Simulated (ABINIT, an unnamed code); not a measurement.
# CaF2 (Fluorite): G0W0 with ABINIT, start to end, part 2 of 2

Aim: the G0W0 gap of CaF2 (Fluorite) on PBE, step by step.

ABINIT 10.8.3; PBE and many-body steps on it, plane waves. Known limits of the many-body steps: not at the basis limit.

So far. Step 2 (Ground state): The gap is indirect, with the least direct gap 0.25 eV higher. Step 3 (Bands along the symmetry lines): The gap is 7.332 eV, as in the run before at this level.

**4. Empty states on the mesh, 6×6×6 mesh, 385 bands**

Level of this step: DFT, PBE, plane waves, norm-conserving pseudopotentials (ABINIT).

The sums over transitions need many empty states on a uniform mesh; this step solves for them.

Input file run.abi:

```
acell 3*1.0 Angstrom
rprim 
  -0.000000000000 2.731000000000 2.731000000000
  2.731000000000 0.000000000000 2.731000000000
  2.731000000000 2.731000000000 -0.000000000000
ntypat 2
znucl 20 9
natom 3
typat 1 2 2
xred 
  0.000000000000 0.000000000000 0.000000000000
  0.250000000000 0.250000000000 0.250000000000
  0.750000000000 0.750000000000 0.750000000000
pp_dirpath "pseudos"
pseudos "Ca.upf, F.upf"
ecut 36
ngkpt 6 6 6
nshiftk 1
shiftk 0 0 0
kptopt 1
chksymbreak 0
irdden 1
istwfk *1
nband 385
prtvol 0
optdriver 6
gwr_task "HDIAGO"
paral_kgb 0
occopt 1
indata_prefix "in"
outdata_prefix "out"
tmpdata_prefix "tmp"
```

On the command line:

```bash
> OMP_NUM_THREADS=1 mpirun -n 4 abinit run.abi > log
```

Numbers of over 12 decimals in the logs are rounded to 6 here.

The program printed:

```text
[banner, memory and clock lines left out]
.Version 10.8.3 of ABINIT. v10.8.2 released Aug 2026.

 Symmetries : space group Fm -3 m (#225); Bravais cF (face-center cubic)
[... echo of the input left out ...]
== DATASET  1 ==================================================================
-   mpi_nproc: 4, omp_nthreads: 1 (-1 if OMP is not activated)

--- !DatasetInfo
iteration_state: {dtset: 1, }
dimensions: {natom: 3, nkpt: 16, mband: 385, nsppol: 1, nspinor: 1, nspden: 1, mpw: 2874, }
cutoff_energies: {ecut:  36.0, pawecutdg:  -1.0, }
electrons: {nelect:   2.40000000E+01, charge:   0.00000000E+00, occopt:   1.00000000E+00, tsmear:   1.00000000E-02, }

.Using double precision arithmetic; gwpc =  8

- Reading GS density from: in_DEN

--- Pseudopotential description ------------------------------------------------
- Ca Generated using ONCVPSP code by D. R. Hamann
- 20.00000  10.00000  171031                  znucl, zion, pspdat
12 -101130 2 -1 1766                          pspcod,pspxc,lmax,lloc,mmax
     nproj     2     2     2
  pspatm : epsatm=   12.33471919
         --- l  ekb(1:nproj) -->
             0   10.063789    0.972391
             1    3.049878    0.471799
             2   -3.406671   -1.078890
 pspatm: atomic psp has been read  and splines computed

- F Generated using ONCVPSP code by D. R. Hamann
-  9.00000   7.00000  171031                  znucl, zion, pspdat
12 -101130 2 -1 832                           pspcod,pspxc,lmax,lloc,mmax
     nproj     2     2     1
  pspatm : epsatm=    4.87625608
         --- l  ekb(1:nproj) -->
             0    6.519403    1.070094
             1   -3.955629   -1.291931
             2   -2.441503
 pspatm: atomic psp has been read  and splines computed

   5.30093553E+02                                ecore*ucvol(ha*bohr**3)

 Total charge density [el/Bohr^3]
)     Maximum=    1.4530E+00  at reduced coord.    0.7500    0.7750    0.8000
)     Minimum=    9.0567E-04  at reduced coord.    0.5000    0.5000    0.5000
   Integrated=    2.4000E+01

 === KS gaps after direct diagonalization ===
 Indirect band gap semiconductor
 Fundamental gap:     7.332 (eV)
   VBM:     1.210 (eV) at k: [ 5.0000E-01,  5.0000E-01,  0.0000E+00]
   CBM:     8.542 (eV) at k: [ 0.0000E+00,  0.0000E+00,  0.0000E+00]
 Direct gap:         7.585 (eV) at k: [ 0.0000E+00,  0.0000E+00,  0.0000E+00]

== END DATASET(S) ==============================================================

 -outvars: echo values of variables after computation  --------
           etotal      0.0000000000E+00
            nband         385
             nkpt          16
          spgroup         225
 [... the other variables as echoed above ...]

 Calculation completed.
```

Numbers from this step:

```yaml
gap: 7.332 eV
k_of_the_valence_top: 0.5, 0.5, 0
k_of_the_conduction_bottom: 0, 0, 0
least_direct_gap: 7.585 eV
k_points_computed: 16
lowest_point_of_the_top_converged_band_above_the_valence_top: 240.7299 eV
```

On this mesh the gap is 7.332 eV.

**5. Screening, 6×6×6 mesh, 161 bands, screening to 212.2 eV**

The RPA dielectric matrix is built and inverted for each q.

This step: RPA screening on PBE, plane waves, norm-conserving pseudopotentials.

run.abi: that of step 4 with these lines changed.

```diff
@@ -21,10 +21,11 @@
 chksymbreak 0
-irdden 1
 istwfk *1
-nband 385
-prtvol 0
-optdriver 6
-gwr_task "HDIAGO"
-paral_kgb 0
 occopt 1
+irdwfk 1
+optdriver 3
+nband 161
+ecuteps 7.8
+inclvkb 2
+awtr 1
+symchi 1
 indata_prefix "in"
```

The program printed:

```text
.Version 10.8.3 of ABINIT. v10.8.2 released Aug 2026.

 Symmetries : space group Fm -3 m (#225); Bravais cF (face-center cubic)
[... echo of the input left out ...]
== DATASET  1 ==================================================================
-   mpi_nproc: 4, omp_nthreads: 1 (-1 if OMP is not activated)

--- !DatasetInfo
iteration_state: {dtset: 1, }
dimensions: {natom: 3, nkpt: 16, mband: 161, nsppol: 1, nspinor: 1, nspden: 1, mpw: 2874, }
cutoff_energies: {ecut:  36.0, pawecutdg:  -1.0, }
electrons: {nelect:   2.40000000E+01, charge:   0.00000000E+00, occopt:   1.00000000E+00, tsmear:   1.00000000E-02, }

 SCREENING: Calculation of the susceptibility and dielectric matrices

 Based on a program developped by R.W. Godby, V. Olevano, G. Onida, and L. Reining.
 Incorporated in ABINIT by V. Olevano, G.-M. Rignanese, and M. Torrent.
.Using double precision arithmetic ; gwpc =  8

[... cell and pseudopotentials left out ...]
--------------------------------------------------------------------------------

 ==== K-mesh for the wavefunctions ====
 Number of points in the irreducible wedge :    16
[... list of points left out ...]
 Together with 48 symmetry operations and time-reversal symmetry
 yields   216 points in the full Brillouin Zone.

 ==== Q-mesh for the screening function ====
 Number of points in the irreducible wedge :    16
[... list of points left out ...]
 Together with 48 symmetry operations and time-reversal symmetry
 yields   216 points in the full Brillouin Zone.

 setmesh: FFT mesh size selected  =    30x   30x   30
          total number of points  =        27000

 vcoul_init : cutoff-mode = AUXILIARY_FUNCTION
 q-points for optical limit:   1
     1)      0.000010    0.000020    0.000030

- screening: taking advantage of time-reversal symmetry
- Maximum band index for partially occupied states nbvw = 12
- Remaining bands to be divided among processors   nbcw = 149
- Number of bands treated by each node ~37

 Number of electrons calculated from density =   24.0000; Expected =   24.0000
 average of density, n =  0.087301
 r_s =    1.3984
 omega_plasma =   28.5013 [eV]

 calculating chi0 at frequencies [eV] :
  1    0.000000E+00    0.000000E+00
  2    0.000000E+00    2.850135E+01

--------------------------------------------------------------------------------
  q-point number  1        q = ( 0.000000, 0.000000, 0.000000) [r.l.u.]
--------------------------------------------------------------------------------
[... chi0 elements left out ...]
 For q-point:  0.000010 0.000020 0.000030
  dielectric constant =   2.1787
  dielectric constant without local fields =   2.3653

  Average fulfillment of the sum rule on Im[epsilon] for q-point    1 :     73.10  [%]
[... wings left out ...]
  q-point number  2        q = ( 0.166667, 0.000000, 0.000000) [r.l.u.]
--------------------------------------------------------------------------------
[... chi0 elements left out ...]
  Average fulfillment of the sum rule on Im[epsilon] for q-point    2 :     82.83  [%]

 [... 14 further q-points ...]
```

This step gave:

```
ε∞ with local fields, on this mesh, along the program's q direction : 2.179
the same without local fields                                       : 2.365
plasma frequency                                                    : 28.50 eV
plane waves in the screening matrix                                 : 283
```

Local fields lower ε∞ by 8 %.

**6. Self-energy, 6×6×6 mesh, 161 bands, screening to 212.2 eV**

The self-energy is evaluated for the states that the input lists, and the levels follow from it, in one-shot runs by the linearised quasiparticle equation.

This step: G0W0 on PBE, plane waves, norm-conserving pseudopotentials.

run.abi: that of step 5 with these lines changed.

```diff
@@ -24,8 +24,17 @@
 irdwfk 1
-optdriver 3
+optdriver 4
 nband 161
+gwcalctyp 0
+ecutsigx 36
+symsigma 1
+nkptgw 2
+kptgw 
+  0.5000000000 0.5000000000 0.0000000000
+  0.0000000000 0.0000000000 0.0000000000
+bdgw 
+  10 14
+  10 15
 ecuteps 7.8
-inclvkb 2
-awtr 1
-symchi 1
+irdscr 1
+ppmodel 1
 indata_prefix "in"
```

The program printed:

```text
.Version 10.8.3 of ABINIT. v10.8.2 released Aug 2026.

 Symmetries : space group Fm -3 m (#225); Bravais cF (face-center cubic)
[... echo of the input left out ...]
== DATASET  1 ==================================================================
-   mpi_nproc: 4, omp_nthreads: 1 (-1 if OMP is not activated)

--- !DatasetInfo
iteration_state: {dtset: 1, }
dimensions: {natom: 3, nkpt: 16, mband: 161, nsppol: 1, nspinor: 1, nspden: 1, mpw: 2874, }
cutoff_energies: {ecut:  36.0, pawecutdg:  -1.0, }
electrons: {nelect:   2.40000000E+01, charge:   0.00000000E+00, occopt:   1.00000000E+00, tsmear:   1.00000000E-02, }

 SIGMA: Calculation of the GW corrections

 Based on a program developped by R.W. Godby, V. Olevano, G. Onida, and L. Reining.
 Incorporated in ABINIT by V. Olevano, G.-M. Rignanese, and M. Torrent.
.Using double precision arithmetic ; gwpc =  8

[... cell and pseudopotentials left out ...]
--------------------------------------------------------------------------------

 ==== K-mesh for the wavefunctions ====
 Number of points in the irreducible wedge :    16
[... list of points left out ...]
 Together with 48 symmetry operations and time-reversal symmetry
 yields   216 points in the full Brillouin Zone.

 ==== Q-mesh for screening function ====
 Number of points in the irreducible wedge :    16
[... list of points left out ...]
 Together with 48 symmetry operations and time-reversal symmetry
 yields   216 points in the full Brillouin Zone.

 vcoul_init : cutoff-mode = AUXILIARY_FUNCTION
 q-points for optical limit:   1
     1)      0.000010    0.000020    0.000030
 setmesh: FFT mesh size selected  =    40x   40x   40
          total number of points  =        64000

 Number of electrons calculated from density =   24.0000; Expected =   24.0000
 average of density, n =  0.087301
 r_s =    1.3984
 omega_plasma =   28.5013 [eV]

 === KS Band Gaps ===
  >>>> For spin  1
   Minimum direct gap =   7.5850 [eV], located at k-point      :   0.0000  0.0000  0.0000
   Fundamental gap    =   7.3322 [eV], Top of valence bands at :   0.5000  0.5000  0.0000
                                       Bottom of conduction at :   0.0000  0.0000  0.0000
 SIGMA fundamental parameters:
 PLASMON POLE MODEL  1
 number of plane-waves for SigmaX                 2741
 number of plane-waves for SigmaC and W            283
 number of plane-waves for wavefunctions          2741
 number of bands                                   161
 number of independent spin polarizations            1
 number of spinorial components                      1
 number of k-points in IBZ                          16
 number of q-points in IBZ                          16
 number of symmetry operations                      48
 number of k-points in BZ                          216
 number of q-points in BZ                          216
 number of frequencies for dSigma/dE                 9
 frequency step for dSigma/dE [eV]                0.25
 number of omega for Sigma on real axis              0
 max omega for Sigma on real axis  [eV]           0.00
 zcut for avoiding poles [eV]                     0.10

 EPSILON^-1 parameters (SCR file):
 dimension of the eps^-1 matrix on file            283
 dimension of the eps^-1 matrix used               283
 number of plane-waves for wavefunctions          2741
 number of bands                                   161
 number of q-points in IBZ                          16
 number of frequencies                               2
 number of real frequencies                          1
 number of imag frequencies                          1

 matrix elements of self-energy operator (all in [eV])

 Perturbative Calculation

--- !SelfEnergy_ee
iteration_state: {dtset: 1, }
kpoint     : [   0.500,    0.500,    0.000, ]
spin       : 1
KS_gap     :    8.145
QP_gap     :   12.500
Delta_QP_KS:    4.355
data: !SigmaeeData |
     Band     E0 <VxcDFT>   SigX SigC(E0)      Z dSigC/dE  Sig(E)    E-E0       E
       10   0.851 -22.573 -30.137   4.902   0.814  -0.229 -24.739  -2.166  -1.315
       11   0.851 -22.573 -30.137   4.902   0.814  -0.229 -24.739  -2.166  -1.315
       12   1.210 -23.182 -30.767   4.986   0.813  -0.230 -25.296  -2.113  -0.904
       13   9.354 -13.312  -7.386  -3.368   0.876  -0.141 -11.070   2.242  11.596
       14  10.751 -15.901  -8.408  -3.998   0.872  -0.147 -12.853   3.048  13.799

--- !SelfEnergy_ee
iteration_state: {dtset: 1, }
kpoint     : [   0.000,    0.000,    0.000, ]
spin       : 1
KS_gap     :    7.585
QP_gap     :   10.662
Delta_QP_KS:    3.077
data: !SigmaeeData |
     Band     E0 <VxcDFT>   SigX SigC(E0)      Z dSigC/dE  Sig(E)    E-E0       E
       10   0.957 -22.744 -30.353   4.929   0.814  -0.229 -24.925  -2.181  -1.224
       11   0.957 -22.744 -30.353   4.929   0.814  -0.229 -24.925  -2.181  -1.224
       12   0.957 -22.744 -30.353   4.929   0.814  -0.229 -24.925  -2.181  -1.224
       13   8.542  -9.286  -5.120  -3.159   0.890  -0.124  -8.390   0.896   9.437
       14  10.399 -14.763  -7.265  -4.049   0.874  -0.144 -11.748   3.015  13.415
       15  10.399 -14.763  -7.265  -4.049   0.874  -0.144 -11.748   3.015  13.415

== END DATASET(S) ==============================================================
================================================================================

 -outvars: echo values of variables after computation  --------
           etotal      0.0000000000E+00
            nband         161
             nkpt          16
          spgroup         225
 [... the other variables as echoed above ...]

 Calculation completed.
```

This step gave:

```
G0W0 gap on the points computed              : 10.34 eV
starting gap on the mesh                     : 7.332 eV
k of the valence top                         : 0.5, 0.5, 0
k of the conduction bottom                   : 0, 0, 0
Z at the valence top                         : 0.813
Z at the conduction bottom                   : 0.89
least direct G0W0 gap on the computed points : 10.66 eV
```

The gap on the mesh goes from 7.33 eV to 10.34 eV, a correction of +3.01 eV.

Limits: finite bands, cutoff and mesh. v1 is the top filled band, c1 the lowest empty one. Levels before and after the correction, in eV, zero at the valence-band top of each column:

```
           conduction bottom  valence top
Kohn-Sham               7.33         0.00
     G0W0              10.34         0.00
```

```
                       level  energy (eV)
Kohn-Sham  (0.5 0.5 0) v3-v2       -0.358
Kohn-Sham     (0.5 0.5 0) v1        0.000
Kohn-Sham     (0.5 0.5 0) c1        8.145
Kohn-Sham     (0.5 0.5 0) c2        9.541
Kohn-Sham            Γ v3-v1       -0.253
Kohn-Sham               Γ c1        7.332
Kohn-Sham            Γ c2-c3        9.190
     G0W0  (0.5 0.5 0) v3-v2       -0.411
     G0W0     (0.5 0.5 0) v1        0.000
     G0W0     (0.5 0.5 0) c1       12.500
     G0W0     (0.5 0.5 0) c2       14.703
     G0W0            Γ v3-v1       -0.320
     G0W0               Γ c1       10.341
     G0W0            Γ c2-c3       14.319
```

**8. Results**

| Quantity | Value |
| --- | --- |
| PBE gap | 7.33 eV, indirect |
| G0W0 gap on the mesh | 10.34 eV |
| GW settings | 6×6×6 mesh, 161 bands, screening to 212.2 eV, Godby-Needs plasmon pole |
| known limits | not at the basis limit |

**Reading.** G0W0 moves the gap on the mesh from 7.33 eV to 10.34 eV (+3.01 eV), with Z of 0.81 and 0.89 at the edges. Local fields lower the RPA ε∞ on this mesh from 2.37 to 2.18. Only 2 of the mesh's irreducible points were corrected, so a valley elsewhere could overtake. The dearest step here is «screening». Bands and cutoff are finite, so the gap is not at the basis limit. The miss can reach some tenths of an eV and take either sign; the mesh is an error of its own. In the G0W0 run levels were corrected at 2 k points alone, so a gap called «on the mesh» is the least over those, and an edge elsewhere would be missed.

[Paths, hosts, dates, memory and timing lines, banners, echoed tables and standing remarks are left out of the program output.]

[Logs are printed without paths, hosts, clocks, repeated set-up lines and the standing remarks that a program may print on its own settings, such as how far it seeks lower states.]

[Runs of the session that timed out or met a known fault of the program may be left out.]

[Hosts, paths, dates, database ids (printed as entryN), source tags and the programs' standing remarks are cut or masked in the printed files.]

[G0W0 gaps are taken among the corrected bands and points alone; a level outside them can change the order at an edge.]

[Where the unnamed code stands beside ABINIT at settings called matched, ABINIT's density can come from a denser mesh and the files from another edition; pairs whose starting gaps differed by over 0.03 eV were left out, so agreement reads better than it is.]
